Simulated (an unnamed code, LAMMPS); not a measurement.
# Hybrid functionals on liquid Na2CO3 at 1140 K (108 atoms)

Wanted: a ladder of functionals for liquid Na2CO3 at 1140 K (108 atoms) at one geometry.

Program: the unnamed code. Level of theory: Kohn-Sham DFT, PBE, PAW (set soft_2), plane waves. Results are calculated unless marked as measured.

## Step 1: Starting point

The cell holds 108 atoms: 18 C, 54 O and 36 Na. Its edges and angles: a = 11.716 Å, b = 11.716 Å, c = 11.716 Å, α = 90.0°, β = 90.0°, γ = 90.0°. 36 Na+, 18 CO3 2- placed at random, at 1.97 g/cm³; overlaps pushed apart, then 10 ps at 1540 K with harmonic planar carbonate ions with charges +1 on C and -1 on O; Joung-Cheatham ions (J. Phys. Chem. B 112, 9020 (2008)); charges of ions scaled by 0.8. Snapshot after 20 ps at 1140 K and fixed volume.

Before any run, some limits are plain. The starting topology of bonds comes from the classical model, and needn't be the one that DFT or experiment would give. Only the Γ point is sampled, in a cell whose shortest periodic width is 12 Å.

## Step 2: How the cell was made

A classical potential supplies the starting structure, since it reaches far longer times than DFT.

This step: classical MD, harmonic planar carbonate ions with charges +1 on C and -1 on O; Joung-Cheatham ions (J. Phys. Chem. B 112, 9020 (2008)); charges of ions scaled by 0.8 (LAMMPS 22 Jul 2025 - Update 4).

Contents of in.lmp:

```
# liquid Na2CO3
units real
atom_style full
boundary p p p
bond_style harmonic
angle_style harmonic
dihedral_style opls
improper_style harmonic
special_bonds lj 0 0 0.5 coul 0 0 0.75
read_data data.lmp
neigh_modify delay 0 every 1 check yes one 4000
comm_modify cutoff 12.0
timestep 0.5
thermo_style custom step time temp pe press density
thermo_modify norm yes
# push overlapping molecules apart
pair_style soft 2.6
pair_coeff * * 0.0
variable a equal ramp(1,60)
fix ad all adapt 1 pair soft a * * v_a
velocity all create 1540 425168 mom yes dist gaussian
fix lim all nve/limit 0.03
fix lan all langevin 1540 1540 50 425169 zero yes
thermo 1000
run 3000 post no
unfix ad
pair_style lj/cut/coul/long 9.0
pair_modify mix arithmetic tail yes
pair_coeff 1 1 0.0860 3.4000   # C
pair_coeff 2 2 0.1553 3.1660   # O
pair_coeff 3 3 0.3526 2.1595   # Na
kspace_style pppm 1.0e-4
thermo 100
minimize 1e-5 1e-3 300 3000
# [... 15 lines left out ...]
compute msd all msd com yes
thermo 5000
fix md all nvt temp 1140 1140 100
run 20000 post no
print "== T1140: mean square displacement over the hold $(c_msd[4]:%.2f) A^2"
unfix md
uncompute msd
write_dump all custom T1140.dump id type xs ys zs modify sort id
```

Started as:

```sh
> lmp -in in.lmp -log none -nocite
```

Numbers of over 12 decimals in the logs are rounded to 6 here.

Output:

```text
LAMMPS (22 Jul 2025 - Update 4)
Reading data file ...
  orthogonal box = (0 0 0) to (11.71575 11.71575 11.71575)
  108 atoms
  orthogonal box = (0 0 0) to (11.71575 11.71575 11.71575)
  54 bonds
  54 angles
  18 impropers
   Step          Time           Temp          PotEng         Press         Density
         0   0              1540           0.053796484    15046.643      1.9700005
      1000   500            1565.1992      3.4287404      48440.288      1.9700005
      2000   1000           1449.85        2.7782723      46854.241      1.9700005
      3000   1500           1651.0013      3.076233       60979.222      1.9700005
[... 28 lines left out ...]
   Step          Time           Temp          PotEng         Press         Density
[... 4 lines left out ...]
   Step          Time           Temp          PotEng         Press         Density
[... 2 lines left out ...]
     25000   24000          1196.2579     -52.790031      793.28366      1.9700005
     30000   29000          1146.5048     -52.925049     -3352.2876      1.9700005
     35000   34000          1106.5441     -52.348265      2419.4537      1.9700005
     37000   36000          1078.8383     -52.537481     -2405.6062      1.9700005
== T1140: mean square displacement over the hold 24.46 A^2
```

The input also reads data.lmp (atoms, bonds and types; not printed here).

## Step 3: Plane-wave single point

This run is the reference for what follows, at a cutoff of 420 eV.

Contents of input.yaml:

```yaml
crystal:
  lattice:
    - [11.71575, 0.0, 0.0]
    - [0.0, 11.71575, 0.0]
    - [0.0, 0.0, 11.71575]
  atoms:
    - { symbol: C, position: [0.42172, 0.2334, 0.16586] }
    - { symbol: O, position: [0.4707, 0.15666, 0.09531] }
    - { symbol: O, position: [0.32718, 0.26323, 0.16715] }
    - { symbol: O, position: [0.50898, 0.29971, 0.19287] }
    - { symbol: C, position: [0.66903, 0.98656, 0.04296] }
    - { symbol: O, position: [0.7676, 0.00556, 0.08336] }
    - { symbol: O, position: [0.60253, 0.95731, 0.12078] }
    - { symbol: O, position: [0.64671, 0.0077, 0.93573] }
    - { symbol: C, position: [0.36075, 0.31846, 0.50757] }
    - { symbol: O, position: [0.25962, 0.29527, 0.55096] }
    - { symbol: O, position: [0.37381, 0.4142, 0.4819] }
    - { symbol: O, position: [0.44985, 0.2597, 0.51324] }
    - { symbol: C, position: [0.95561, 0.88911, 0.76452] }
    - { symbol: O, position: [0.87568, 0.95306, 0.75483] }
    - { symbol: O, position: [0.01759, 0.89144, 0.67057] }
    - { symbol: O, position: [0.98033, 0.84051, 0.86649] }
    - { symbol: C, position: [0.10509, 0.44285, 0.17823] }
    - { symbol: O, position: [0.1394, 0.48119, 0.0885] }
    - { symbol: O, position: [0.09034, 0.34336, 0.17907] }
    - { symbol: O, position: [0.12063, 0.48787, 0.27707] }
    - { symbol: C, position: [0.74394, 0.63003, 0.03642] }
    - { symbol: O, position: [0.7391, 0.68896, 0.12812] }
    - { symbol: O, position: [0.84574, 0.60832, 0.98567] }
    - { symbol: O, position: [0.65854, 0.63966, 0.96811] }
    - { symbol: C, position: [0.67273, 0.67378, 0.63782] }
    - { symbol: O, position: [0.68636, 0.60509, 0.55078] }
    - { symbol: O, position: [0.75602, 0.70837, 0.70453] }
    - { symbol: O, position: [0.57913, 0.70412, 0.68116] }
    - { symbol: C, position: [0.42012, 0.96341, 0.67532] }
    - { symbol: O, position: [0.33275, 0.91321, 0.64477] }
    - { symbol: O, position: [0.46385, 0.94253, 0.77416] }
    - { symbol: O, position: [0.45345, 0.05344, 0.63534] }
    - { symbol: C, position: [0.86048, 0.33046, 0.60345] }
    - { symbol: O, position: [0.84452, 0.4429, 0.64841] }
    - { symbol: O, position: [0.82443, 0.23807, 0.65092] }
    - { symbol: O, position: [0.93466, 0.33033, 0.52499] }
    - { symbol: C, position: [0.13547, 0.18252, 0.90107] }
    - { symbol: O, position: [0.24068, 0.17604, 0.89578] }
    - { symbol: O, position: [0.09458, 0.15901, 0.80917] }
    - { symbol: O, position: [0.0675, 0.18195, 0.98864] }
    - { symbol: C, position: [0.94448, 0.70852, 0.31446] }
    - { symbol: O, position: [0.97605, 0.74287, 0.22367] }
    - { symbol: O, position: [0.00175, 0.72639, 0.39812] }
    - { symbol: O, position: [0.85028, 0.68534, 0.33211] }
    - { symbol: C, position: [0.27194, 0.85457, 0.01607] }
    - { symbol: O, position: [0.22517, 0.76668, 0.05169] }
    - { symbol: O, position: [0.36278, 0.83629, 0.96574] }
    - { symbol: O, position: [0.24008, 0.95256, 0.05372] }
    - { symbol: C, position: [0.38409, 0.70329, 0.31853] }
    - { symbol: O, position: [0.40839, 0.79836, 0.27187] }
    - { symbol: O, position: [0.40007, 0.61901, 0.25351] }
    - { symbol: O, position: [0.31199, 0.70305, 0.39529] }
    - { symbol: C, position: [0.69181, 0.95231, 0.41999] }
    - { symbol: O, position: [0.69398, 0.95894, 0.53075] }
    - { symbol: O, position: [0.65641, 0.85769, 0.3752] }
    - { symbol: O, position: [0.75477, 0.02566, 0.37421] }
    - { symbol: C, position: [0.53147, 0.37249, 0.89514] }
    - { symbol: O, position: [0.51252, 0.33386, 0.79709] }
    - { symbol: O, position: [0.63591, 0.39796, 0.93701] }
    - { symbol: O, position: [0.43979, 0.42172, 0.94949] }
    - { symbol: C, position: [0.23765, 0.56558, 0.76152] }
    - { symbol: O, position: [0.27559, 0.57431, 0.85278] }
    - { symbol: O, position: [0.2774, 0.62754, 0.67921] }
    - { symbol: O, position: [0.15393, 0.49934, 0.74605] }
    - { symbol: C, position: [0.70731, 0.35156, 0.28364] }
    - { symbol: O, position: [0.68058, 0.46062, 0.2826] }
    - { symbol: O, position: [0.67436, 0.28516, 0.36348] }
    - { symbol: O, position: [0.74891, 0.31154, 0.18598] }
    - { symbol: C, position: [0.06533, 0.01539, 0.34253] }
    - { symbol: O, position: [0.17459, 0.02561, 0.33286] }
    - { symbol: O, position: [0.02611, 0.09946, 0.29095] }
    - { symbol: O, position: [0.02153, 0.00293, 0.42758] }
    - { symbol: Na, position: [0.64878, 0.00371, 0.73822] }
    - { symbol: Na, position: [0.05858, 0.34441, 0.69523] }
    - { symbol: Na, position: [0.43978, 0.04633, 0.93124] }
    - { symbol: Na, position: [0.87225, 0.81295, 0.54155] }
    - { symbol: Na, position: [0.46704, 0.51438, 0.74248] }
    - { symbol: Na, position: [0.18288, 0.99095, 0.83473] }
    [... 24 atom lines left out ...]
    - { symbol: Na, position: [0.63065, 0.12529, 0.2458] }
    - { symbol: Na, position: [0.90389, 0.05056, 0.59804] }
    - { symbol: Na, position: [0.18418, 0.54928, 0.47985] }
    - { symbol: Na, position: [0.17062, 0.15373, 0.16621] }
    - { symbol: Na, position: [0.50994, 0.76342, 0.07686] }
    - { symbol: Na, position: [0.33745, 0.24127, 0.73518] }
kpoints:
  mp_grid: { grid: [1, 1, 1] }
hamiltonian:
  xc: pbe
scf:
  occupations: { method: fixed }
output:
  forces: true
  stress: true
  populations: true
  dos:
    method: { smearing: { sigma: 0.08 } }
    de: 0.1
    projected: { site_lists: { C: [C], Na: [Na], O: [O] } }
  eigenvalues: true
  write_density: true
  write_potential: true
  volumetric_format: npy
```

Started as:

```sh
> dft run input.yaml --threads 6 --pin off --max-ram 102400MiB --backend cuda --events-out ev --progress --plain --runs-dir out
```

Output:

```text
Engine: dft, x86_64-unknown-linux-gnu
Pseudopotentials: kind: paw
Pseudopotential: C, paw, valence charge 4, recommended cutoff 420 eV (normal), C.paw
Pseudopotential: O, paw, valence charge 6, recommended cutoff 420 eV (normal), O.paw
Pseudopotential: Na, paw, valence charge 9, recommended cutoff 420 eV (normal), Na.paw
Functional definition: PBE
  parameter kappa = 0.804
  parameter beta = 0.066725
  exchange = pbe_x(kappa = kappa, mu = beta*pi^2/3)
  correlation = pbe_c(beta = beta)
device memory: the entry about to start is reckoned to put 4.7 GiB on a device that reports 62.1 GiB free
GPU FFT provider: cuFFT
GPU libraries: cuBLAS 13.8.2, cuFFT 12.4.0, cuSOLVER 12.3.4
Crystal: 108 atoms, lattice volume = 1608.090 Å³
Basis set: ecut = 420 eV, 31439 PW (Γ), exchange–correlation on 160×160×160 points (8 copies of the dense FFT grid, shifted against one another)
Bands: 468, of which v1, the nominal top of the filled ones, is band 360 counted from 1 (359 counted from 0)
Symmetry: 1 space group operations
Space group: P1 (ITA 1), of the structure as read, at distance tolerance 1.2e-4 Å
k-points: 1
Non-local potential: C, projectors of the file, l = 0: 2, l = 1: 2, l = 2: 1
Non-local potential: O, projectors of the file, l = 0: 2, l = 1: 2, l = 2: 1
Non-local potential: Na, projectors of the file, l = 0: 3, l = 1: 2, l = 2: 1
PAW form: soft (Blöchl's): semilocal exchange-correlation on the pseudo side does not see the compensation charge
PAW one-centre angular grid: C, 110 points (default); XC on 64 Gauss nodes
PAW one-centre angular grid: O, 110 points (default); XC on 64 Gauss nodes
PAW one-centre angular grid: Na, 110 points (default); XC on 64 Gauss nodes
Initial density: superposition of atomic densities (neutral atoms: chi_scale 0, normalization atom), corrected by the library's trained network
Initial wavefunctions: pseudopotential atomic-orbital guess
GPU buffer pool allocated for 512000 grid points (all kernels)
GPU transforms: local potential and band sums: pruned to the plane-wave sphere, on 80×80×80
Functional: x = pbe(κ = 0.804, μ = 0.219515), c = pbe(β = 0.066725)
SCF iter   1: F=—  HF=-88689.512698 eV  |F-HF|=—  |Δ(HF+E_count)|=         —  Δρ=3.12e-3  dr2=3.25e-1  ethr=1.77e-3  ⟨swp⟩=5.0  Hψ=1578  notcnv=0  defer=106
preconditioner: auto → Resta (q_TF=auto, 2.386 Å⁻¹)  ε∞=2.4  [insulator: Δε(μ)=1.734 eV  Ē_g=20.055 eV  n_scr=364 (ndim 8)  ℏωp=23.6 eV  f_vac=0.257  ε∞_Penn≈2.4]
SCF iter   2: F=—  HF=-88689.453336 eV  |F-HF|=—  |Δ(HF+E_count)|=   5.94e-2  Δρ=1.65e-3  dr2=7.74e-2  ethr=4.51e-5  ⟨swp⟩=2.0  Hψ=699  notcnv=0  defer=106
SCF iter   3: F=—  HF=-88689.455128 eV  |F-HF|=—  |Δ(HF+E_count)|=   1.79e-3  Δρ=9.15e-4  dr2=2.55e-2  ethr=1.08e-5  ⟨swp⟩=3.0  Hψ=577  notcnv=0  defer=106
SCF iter   4: F=—  HF=-88689.449863 eV  |F-HF|=—  |Δ(HF+E_count)|=   5.27e-3  Δρ=4.65e-4  dr2=4.29e-3  ethr=3.55e-6  ⟨swp⟩=3.0  Hψ=569  notcnv=0  defer=106
SCF iter   5: F=—  HF=-88689.449781 eV  |F-HF|=—  |Δ(HF+E_count)|=   8.19e-5  Δρ=2.11e-4  dr2=6.62e-4  ethr=5.95e-7  ⟨swp⟩=2.0  Hψ=740  notcnv=0  defer=106
SCF iter   6: F=—  HF=-88689.449896 eV  |F-HF|=—  |Δ(HF+E_count)|=   1.15e-4  Δρ=7.42e-5  dr2=8.56e-5  ethr=9.19e-8  ⟨swp⟩=2.0  Hψ=589  notcnv=0  defer=106
SCF iter   7: F=—  HF=-88689.451962 eV  |F-HF|=—  |Δ(HF+E_count)|=   2.07e-3  Δρ=3.56e-5  dr2=1.85e-5  ethr=1.19e-8  ⟨swp⟩=2.0  Hψ=727  notcnv=0  defer=104
SCF iter   8: F=—  HF=-88689.451966 eV  |F-HF|=—  |Δ(HF+E_count)|=   4.03e-6  Δρ=1.23e-5  dr2=2.39e-6  ethr=2.57e-9  ⟨swp⟩=2.0  Hψ=587  notcnv=0  defer=106
SCF iter   9: F=—  HF=-88689.451969 eV  |F-HF|=—  |Δ(HF+E_count)|=   2.62e-6  Δρ=5.10e-6  dr2=4.20e-7  ethr=3.32e-10  ⟨swp⟩=2.0  Hψ=690  notcnv=0  defer=106
SCF iter  10: F=-88689.451969 eV  HF=-88689.451969 eV  |F-HF|=3.32e-8  |Δ(HF+E_count)|=   3.49e-7  Δρ=2.28e-6  dr2=8.14e-8  ethr=1.39e-11  ⟨swp⟩=19.0  Hψ=4194  notcnv=0
SCF 1 converged in 10 iterations: F = -88689.451969 eV  dr2 = 8.14e-8
  greatest PAW one-centre occupation: 0.999 electrons in one spin orbital (limit 2), on the Na atom at site 89 (counted from 0), in its partial waves of l = 0
SCF converged after 10 iterations
Free energy (F): -88689.451969 eV
Harris-Foulkes:  -88689.451969 eV  (|F-HF|=3.32e-8)
Internal energy: -88689.451969 eV  (E = F + TS)
E sigma→0 (E₀):  -88689.451969 eV
Fermi energy:    3.219283 eV
--- Per-component energies (eV) ---
  E_band       = -10248.731482
  E_kinetic    = 15572.927675
  E_local      = -81172.602608  (includes V_loc(G=0)·N_el)
  E_nonlocal   = 7257.788601
  E_hartree    = 29793.627868
  E_xc         = -6266.436182
  E_vxc        = -7973.569852  (∫ρ·V_xc dr)
  E_paw        = -19828.459588  (= ΣΔE_a)
  E_vpaw       = -3520.659725  (= ΣTr[D̂ρ^β])
  E_aug_tail   = 0.134352  (compensation charges beyond the density's cutoff)
  E_ewald      = -34046.432086
  E_smearing   = -0.000000  (= −TS)
  E_closure    = -0.000000  (closes the sum)
  Σ components = -88689.451969   (vs F -88689.451969, Δ=0.00e0)
--- Forces (eV/Å), atoms counted from 1 ---
  atom   1  C     12.34715888     0.63668941    -4.01206894
  atom   2  O     -2.31950377    -2.82579175     0.18378194
  atom   3  O     -8.57957569     1.17483847     1.65022536
  atom   4  O     -1.32837912     0.78681875     2.47366778
  atom   5  C      0.07700181     0.60631230     0.08647687
  atom   6  O      4.85221452     1.35909875    -0.37298153
  atom   7  O     -3.68519915    -1.54451883     0.18232373
  atom   8  O     -0.25466626    -0.01881935    -0.00654637
  atom   9  C     -1.31868343    -3.64283739     3.70529857
  atom  10  O     -0.93484364    -2.59286675     0.26709961
  atom  11  O      0.64739479    10.58118913    -4.02318771
  atom  12  O      1.79428839    -3.77570647     0.22912574
  atom  13  C      4.70147714    -1.31857626     0.16146952
  atom  14  O     -6.50584828     3.52596887     1.58864819
[...]
atom 107  Na     0.46710934     0.00294453     0.33042461
  atom 108  Na     0.43948264     0.04174368    -0.39929986
  max |Σ_I F_I| component: 4.57e-4 eV/Å
--- Stress (GPa, compression-positive) ---
        6.667227       1.510397      -0.130421
        1.510398       4.837882      -2.044594
       -0.130422      -2.044594       7.454065
  P = ⅓ Tr σ = 6.3197 GPa (63.197 kbar)
--- Band table (eV) ---
  k-point 0: bands = ["-50.3838", "-49.4903", "-49.4158", "-49.2543", [... 452 levels ...], "12.2938", "12.3474", "12.3921", "12.4425", "12.5189", "12.5707", "12.6139", "12.6621", "12.7646", "12.7795", "12.7932", "12.8621"]
--- Löwdin populations: 108 sites ---
  site symbol       q [e]
     0      C      3.3425
     1      O      6.7200
     2      O      6.5500
[...]
107     Na      8.2052
  spilling = 0.006997 (of n_electrons = 720.000000)
```

Run time: 3.8 s. Hardware: 1 × NVIDIA H100 80GB HBM3 with 6 threads of AMD EPYC 7R13 (Zen 3), shared host; peak memory 1.2 GiB; 6 s of CPU time.

That memory is the host's; the program planned up to 4.7 GiB on the GPU.

Numbers from this run:

```yaml
free_energy: -88689.4520 eV
free_energy_per_atom: -821.1986 eV/atom
scf_cycles: 10
pressure: 6.32 GPa
r_m_s_force_component: 2.835 eV/Å
longest_force: 16.79 eV/Å
fermi_energy: 3.219 eV
spacing_of_highest_filled_and_lowest_empty_level: 1.358 eV
spilling_of_the_projection: 0.006997
```

The r.m.s. force component of 2.8 eV/Å and the pressure of 6.3 GPa set the scale for the differences below.

[end of part 1 of 3]

[Logs are printed without paths, hosts, clocks, repeated set-up lines and the standing remarks that a program may print on its own settings, such as how far it seeks lower states.]

[Hosts, paths, dates, database ids (printed as entryN), source tags and the programs' standing remarks are cut or masked in the printed files.]
